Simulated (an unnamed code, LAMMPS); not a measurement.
**Liquid aqueous KCl at 333 K (200 atoms): from LDA to hybrid functionals**

What does exact exchange change in liquid aqueous KCl at 333 K (200 atoms)?

Method: Kohn-Sham DFT, PBE, PAW (set soft_2), plane waves, in the unnamed code.

## 1. The starting structure

The cell holds 200 atoms: 62 O, 124 H, 7 K and 7 Cl. Cell: a = 13.146 Å, b = 13.146 Å, c = 13.146 Å, α = 90.0°, β = 90.0°, γ = 90.0°. 62 H2O, 7 K+, 7 Cl- placed at random, at 1.2 g/cm³; overlaps pushed apart, then 10 ps at 433 K with Joung-Cheatham ions (J. Phys. Chem. B 112, 9020 (2008)); SPC/E water (Berendsen, Grigera and Straatsma, J. Phys. Chem. 91, 6269 (1987)). Snapshot after 20 ps at 333 K and fixed volume. The starting density is a measured one.

Limits known from the start: The network of contacts between molecules at the start is that of the classical potential that made the cell, and needn't be the one that DFT or experiment would give. The functional has no dispersion term, which matters for the binding between molecules or layers. Sampling is at Γ alone, for a cell whose shortest periodic width is 13 Å.

## 2. The classical run that made the cell

A classical potential makes the cell.

This step: classical MD, Joung-Cheatham ions (J. Phys. Chem. B 112, 9020 (2008)); SPC/E water (Berendsen, Grigera and Straatsma, J. Phys. Chem. 91, 6269 (1987)) (LAMMPS 22 Jul 2025 - Update 4).

Input file in.lmp:

```
# liquid aqueous KCl
units real
atom_style full
boundary p p p
bond_style harmonic
angle_style harmonic
dihedral_style opls
improper_style harmonic
special_bonds lj 0 0 0.5 coul 0 0 0.75
read_data data.lmp
neigh_modify delay 0 every 1 check yes one 4000
comm_modify cutoff 12.0
timestep 0.5
thermo_style custom step time temp pe press density
thermo_modify norm yes
# push overlapping molecules apart
pair_style soft 2.6
pair_coeff * * 0.0
variable a equal ramp(1,60)
fix ad all adapt 1 pair soft a * * v_a
velocity all create 433 85438 mom yes dist gaussian
fix lim all nve/limit 0.03
fix lan all langevin 433 433 50 85439 zero yes
thermo 1000
run 3000 post no
unfix ad
pair_style lj/cut/coul/long 9.0
pair_modify mix arithmetic tail yes
pair_coeff 1 1 0.1553 3.1660   # O
pair_coeff 2 2 0.0000 1.0000   # H
pair_coeff 3 3 0.4297 2.8384   # K
pair_coeff 4 4 0.0128 4.8305   # Cl
kspace_style pppm 1.0e-4
thermo 100
# [... 17 lines left out ...]
compute msd all msd com yes
thermo 5000
fix md all nvt temp 333 333 100
run 20000 post no
print "== T333: mean square displacement over the hold $(c_msd[4]:%.2f) A^2"
unfix md
uncompute msd
write_dump all custom T333.dump id type xs ys zs modify sort id
```

Command:

```console
$ lmp -in in.lmp -log none -nocite
```

Numbers of over 12 decimals in the logs are rounded to 6 here.

What it wrote:

```text
LAMMPS (22 Jul 2025 - Update 4)
Reading data file ...
  orthogonal box = (0 0 0) to (13.14612 13.14612 13.14612)
  200 atoms
  orthogonal box = (0 0 0) to (13.14612 13.14612 13.14612)
  124 bonds
  62 angles
   Step          Time           Temp          PotEng         Press         Density
         0   0              433            0.1435085      7818.3639      1.197771
      1000   500            429.33479      0.7563757      21834.132      1.197771
      2000   1000           446.61419      0.61583267     23367.834      1.197771
      3000   1500           410.55912      0.69259347     19271.304      1.197771
[... 29 lines left out ...]
   Step          Time           Temp          PotEng         Press         Density
[... 4 lines left out ...]
   Step          Time           Temp          PotEng         Press         Density
[... 2 lines left out ...]
     25000   24000          324.01735     -9.150158      -498.5505       1.197771
     30000   29000          299.36402     -9.0832548     -799.4154       1.197771
     35000   34000          320.56716     -9.1907692     -978.65511      1.197771
     37000   36000          331.49486     -9.1329084     -1702.4061      1.197771
== T333: mean square displacement over the hold 25.27 A^2
```

The input also reads data.lmp (atoms, bonds and types; not printed here).

## 3. Plane-wave single point

This run is the reference for what follows, at a cutoff of 420 eV.

Input file input.yaml:

```yaml
crystal:
  lattice:
    - [13.14612, 0.0, 0.0]
    - [0.0, 13.14612, 0.0]
    - [0.0, 0.0, 13.14612]
  atoms:
    - { symbol: O, position: [0.75984, 0.75901, 0.1738] }
    - { symbol: H, position: [0.83434, 0.77418, 0.17162] }
    - { symbol: H, position: [0.72215, 0.81116, 0.13323] }
    - { symbol: O, position: [0.53272, 0.62272, 0.09984] }
    - { symbol: H, position: [0.57762, 0.5617, 0.10661] }
    - { symbol: H, position: [0.57451, 0.68588, 0.10699] }
    - { symbol: O, position: [0.36264, 0.45045, 0.76638] }
    - { symbol: H, position: [0.38374, 0.44901, 0.69332] }
    - { symbol: H, position: [0.41646, 0.41764, 0.80897] }
    - { symbol: O, position: [0.5676, 0.60583, 0.52148] }
    - { symbol: H, position: [0.52944, 0.54594, 0.54876] }
    - { symbol: H, position: [0.54442, 0.66898, 0.55697] }
    - { symbol: O, position: [0.60847, 0.06268, 0.12982] }
    - { symbol: H, position: [0.53524, 0.04211, 0.12936] }
    - { symbol: H, position: [0.6508, 0.00639, 0.10108] }
    - { symbol: O, position: [0.8081, 0.71204, 0.70509] }
    - { symbol: H, position: [0.8253, 0.69983, 0.77817] }
    - { symbol: H, position: [0.79268, 0.64569, 0.67124] }
    - { symbol: O, position: [0.72245, 0.51364, 0.87961] }
    - { symbol: H, position: [0.76069, 0.57336, 0.90715] }
    - { symbol: H, position: [0.73967, 0.45162, 0.92014] }
    - { symbol: O, position: [0.31302, 0.20122, 0.11989] }
    - { symbol: H, position: [0.36569, 0.15163, 0.09638] }
    - { symbol: H, position: [0.26382, 0.21462, 0.06344] }
    - { symbol: O, position: [0.10955, 0.50593, 0.16113] }
    - { symbol: H, position: [0.08101, 0.54473, 0.10225] }
    - { symbol: H, position: [0.09178, 0.43231, 0.15398] }
    - { symbol: O, position: [0.58652, 0.15206, 0.31447] }
    - { symbol: H, position: [0.52347, 0.19447, 0.31786] }
    - { symbol: H, position: [0.59282, 0.12149, 0.2451] }
    - { symbol: O, position: [0.88974, 0.52008, 0.4061] }
    - { symbol: H, position: [0.83866, 0.54552, 0.3558] }
    [... 162 atom lines left out ...]
    - { symbol: Cl, position: [0.38989, 0.95712, 0.11729] }
    - { symbol: Cl, position: [0.92898, 0.01162, 0.22683] }
    - { symbol: Cl, position: [0.94629, 0.07185, 0.62141] }
    - { symbol: Cl, position: [0.33079, 0.1025, 0.61974] }
    - { symbol: Cl, position: [0.33864, 0.72006, 0.61718] }
    - { symbol: Cl, position: [0.66188, 0.44314, 0.14338] }
kpoints:
  mp_grid: { grid: [1, 1, 1] }
hamiltonian:
  xc: pbe
scf:
  occupations: { method: fixed }
output:
  forces: true
  stress: true
  populations: true
  dos:
    method: { smearing: { sigma: 0.08 } }
    de: 0.1
    projected: { site_lists: { Cl: [Cl], H: [H], K: [K], O: [O] } }
  eigenvalues: true
  write_density: true
  write_potential: true
  volumetric_format: npy
```

Command:

```console
$ dft run input.yaml --threads 6 --pin off --max-ram 102400MiB --backend cuda --events-out ev --progress --plain --runs-dir out
```

What it wrote:

```text
Engine: dft, x86_64-unknown-linux-gnu
Pseudopotentials: kind: paw
Pseudopotential: O, paw, valence charge 6, recommended cutoff 420 eV (normal), O.paw
Pseudopotential: H, paw, valence charge 1, recommended cutoff 420 eV (normal), H.paw
Pseudopotential: K, paw, valence charge 9, recommended cutoff 420 eV (normal), K.paw
Pseudopotential: Cl, paw, valence charge 7, recommended cutoff 420 eV (normal), Cl.paw
[... 5 lines on functional and potentials left out ...]
device memory: the entry about to start is reckoned to put 5.6 GiB on a device that reports 78.6 GiB free
GPU FFT provider: cuFFT
GPU libraries: cuBLAS 13.8.2, cuFFT 12.4.0, cuSOLVER 12.3.4
Crystal: 200 atoms, lattice volume = 2271.919 Å³
Basis set: ecut = 420 eV, 44299 PW (Γ), exchange–correlation on 180×180×180 points (8 copies of the dense FFT grid, shifted against one another)
Bands: 504, of which v1, the nominal top of the filled ones, is band 304 counted from 1 (303 counted from 0)
Symmetry: 1 space group operations
Space group: P1 (ITA 1), of the structure as read, at distance tolerance 1.3e-4 Å
k-points: 1
[... 9 lines on functional and potentials left out ...]
Initial density: superposition of atomic densities (neutral atoms: chi_scale 0, normalization atom), corrected by the library's trained network
Initial wavefunctions: pseudopotential atomic-orbital guess
GPU buffer pool allocated for 729000 grid points (all kernels)
GPU transforms: local potential and band sums: pruned to the plane-wave sphere, on 90×90×90
Functional: x = pbe(κ = 0.804, μ = 0.219515), c = pbe(β = 0.066725)
SCF iter   1: F=—  HF=-55519.755969 eV  |F-HF|=—  |Δ(HF+E_count)|=         —  Δρ=2.46e-3  dr2=1.98e-1  ethr=1.77e-3  ⟨swp⟩=5.0  Hψ=1795  notcnv=0  defer=198
preconditioner: auto → Resta (q_TF=auto, 2.190 Å⁻¹)  ε∞=2.3  [insulator: Δε(μ)=3.980 eV  Ē_g=16.930 eV  n_scr=388 (ndim 8)  ℏωp=19.0 eV  f_vac=0.226  ε∞_Penn≈2.3]
SCF iter   2: F=—  HF=-55519.656229 eV  |F-HF|=—  |Δ(HF+E_count)|=   9.97e-2  Δρ=1.24e-3  dr2=4.52e-2  ethr=3.26e-5  ⟨swp⟩=2.0  Hψ=788  notcnv=0  defer=198
SCF iter   3: F=—  HF=-55519.625650 eV  |F-HF|=—  |Δ(HF+E_count)|=   3.06e-2  Δρ=5.67e-4  dr2=1.11e-2  ethr=7.43e-6  ⟨swp⟩=3.0  Hψ=609  notcnv=0  defer=198
SCF iter   4: F=—  HF=-55519.622516 eV  |F-HF|=—  |Δ(HF+E_count)|=   3.13e-3  Δρ=1.84e-4  dr2=8.29e-4  ethr=1.83e-6  ⟨swp⟩=3.0  Hψ=609  notcnv=0  defer=198
SCF iter   5: F=—  HF=-55519.622183 eV  |F-HF|=—  |Δ(HF+E_count)|=   3.33e-4  Δρ=7.76e-5  dr2=1.20e-4  ethr=1.36e-7  ⟨swp⟩=2.0  Hψ=609  notcnv=0  defer=198
SCF iter   6: F=—  HF=-55519.622166 eV  |F-HF|=—  |Δ(HF+E_count)|=   1.64e-5  Δρ=3.31e-5  dr2=1.78e-5  ethr=1.97e-8  ⟨swp⟩=2.0  Hψ=606  notcnv=0  defer=194
SCF iter   7: F=—  HF=-55519.623630 eV  |F-HF|=—  |Δ(HF+E_count)|=   1.46e-3  Δρ=7.43e-6  dr2=1.07e-6  ethr=2.93e-9  ⟨swp⟩=2.0  Hψ=808  notcnv=0  defer=194
SCF iter   8: F=—  HF=-55519.623631 eV  |F-HF|=—  |Δ(HF+E_count)|=   1.06e-6  Δρ=3.35e-6  dr2=2.21e-7  ethr=1.76e-10  ⟨swp⟩=2.0  Hψ=606  notcnv=0  defer=194
SCF iter   9: F=-55519.623631 eV  HF=-55519.623631 eV  |F-HF|=6.67e-9  |Δ(HF+E_count)|=   2.13e-8  Δρ=1.23e-6  dr2=2.83e-8  ethr=1.64e-11  ⟨swp⟩=21.0  Hψ=4965  notcnv=0
SCF 1 converged in 9 iterations: F = -55519.623631 eV  dr2 = 2.83e-8
  greatest PAW one-centre occupation: 0.988 electrons in one spin orbital (limit 2), on the K atom at site 191 (counted from 0), in its partial waves of l = 0
WARN: The input density's exchange-correlation potential varies sharply where the density is thin. Do not read a vacuum level from v_tot or v_xc, or from such a field of the output density. On a cell that repeats whose density bears no net charge and no dipole along the vacuum's axis use v_es (v_loc + v_h of the components); [...]
SCF converged after 9 iterations
Free energy (F): -55519.623631 eV
Harris-Foulkes:  -55519.623631 eV  (|F-HF|=6.67e-9)
Internal energy: -55519.623631 eV  (E = F + TS)
E sigma→0 (E₀):  -55519.623631 eV
Fermi energy:    -1.518706 eV
--- Per-component energies (eV) ---
  E_band       = -5635.420237
  E_kinetic    = 15419.378377
  E_local      = -44732.124729  (includes V_loc(G=0)·N_el)
  E_nonlocal   = 3475.008860
  E_hartree    = 15957.579432
  E_xc         = -7326.439197
  E_vxc        = -9203.293441  (∫ρ·V_xc dr)
  E_paw        = -19983.633677  (= ΣΔE_a)
  E_vpaw       = -2509.548674  (= ΣTr[D̂ρ^β])
  E_aug_tail   = 0.010539  (compensation charges beyond the density's cutoff)
  E_ewald      = -18329.403236
  E_smearing   = -0.000000  (= −TS)
  E_closure    = 0.000000  (closes the sum)
  Σ components = -55519.623631   (vs F -55519.623631, Δ=0.00e0)
--- Forces (eV/Å), atoms counted from 1 ---
  atom   1  O      0.48499299     0.49564420    -0.42290916
  atom   2  H     -1.38712259     0.04716465    -0.40401834
  atom   3  H      0.99388774    -0.46656174     0.53407798
  atom   4  O      0.27370756     0.88970518     0.27572318
  atom   5  H      0.17544606     0.47625444     0.14785049
  atom   6  H     -0.47646837    -1.12499986    -0.21833556
  atom   7  O     -0.28966222    -0.22246759    -0.60902658
  atom   8  H      0.53811653     0.25821950     1.39461877
  atom   9  H     -0.07022955     0.16318880    -0.38359568
  atom  10  O     -0.56890100     0.69580767     0.25474807
  atom  11  H      0.38715451     0.62608891     0.17656867
  atom  12  H      0.25569842    -1.27567503    -0.38562681
  atom  13  O     -0.16407574    -0.47972192    -0.14534388
  atom  14  H      0.59680439    -0.49092414    -0.39109271
[...]
atom 199  Cl     0.12818563     0.19333571     0.03860890
  atom 200  Cl     0.09806508    -0.36526166     0.06526221
  max |Σ_I F_I| component: 2.32e-5 eV/Å
--- Stress (GPa, compression-positive) ---
       -2.021594       0.371251      -0.040572
        0.371252      -1.711007       0.047474
       -0.040572       0.047474      -1.316872
  P = ⅓ Tr σ = -1.6832 GPa (-16.832 kbar)
--- Band table (eV) ---
  k-point 0: bands = ["-29.4945", "-29.1460", "-29.0575", "-28.6466", [... 488 levels ...], "10.6051", "10.6339", "10.6552", "10.6656", "10.7030", "10.7301", "10.7682", "10.7825", "10.8118", "10.8198", "10.8838", "10.8989"]
--- Löwdin populations: 200 sites ---
  site symbol       q [e]
     0      O      6.6698
     1      H      0.5969
     2      H      0.5978
[...]
199     Cl      7.5227
  spilling = 0.009585 (of n_electrons = 608.000000)
```

Run time: 4.5 s. Hardware: 1 × NVIDIA H100 80GB HBM3 with 6 threads of AMD EPYC 7R13 (Zen 3), shared host; peak memory 1.3 GiB.

The column dr2 measures how far the density is from self-consistency, as an energy; F and HF (Harris–Foulkes) agree once it is small.

That memory is the host's; the program planned up to 5.6 GiB on the GPU.

The program notes that the exchange-correlation potential is rough where the density is thin.

Read from the output:

```yaml
free_energy: -55519.6236 eV
free_energy_per_atom: -277.5981 eV/atom
scf_cycles: 9
pressure: -1.683 GPa
r_m_s_force_component: 0.5253 eV/Å
longest_force: 1.621 eV/Å
fermi_energy: -1.519 eV
spacing_of_highest_filled_and_lowest_empty_level: 3.996 eV
spilling_of_the_projection: 0.009585
```

The r.m.s. force component of 0.53 eV/Å and the pressure of -1.7 GPa set the scale for the differences below.

[end of part 1 of 4]

[Logs are printed without paths, hosts, clocks, repeated set-up lines and the standing remarks that a program may print on its own settings, such as how far it seeks lower states.]

[Hosts, paths, dates, database ids (printed as entryN), source tags and the programs' standing remarks are cut or masked in the printed files.]
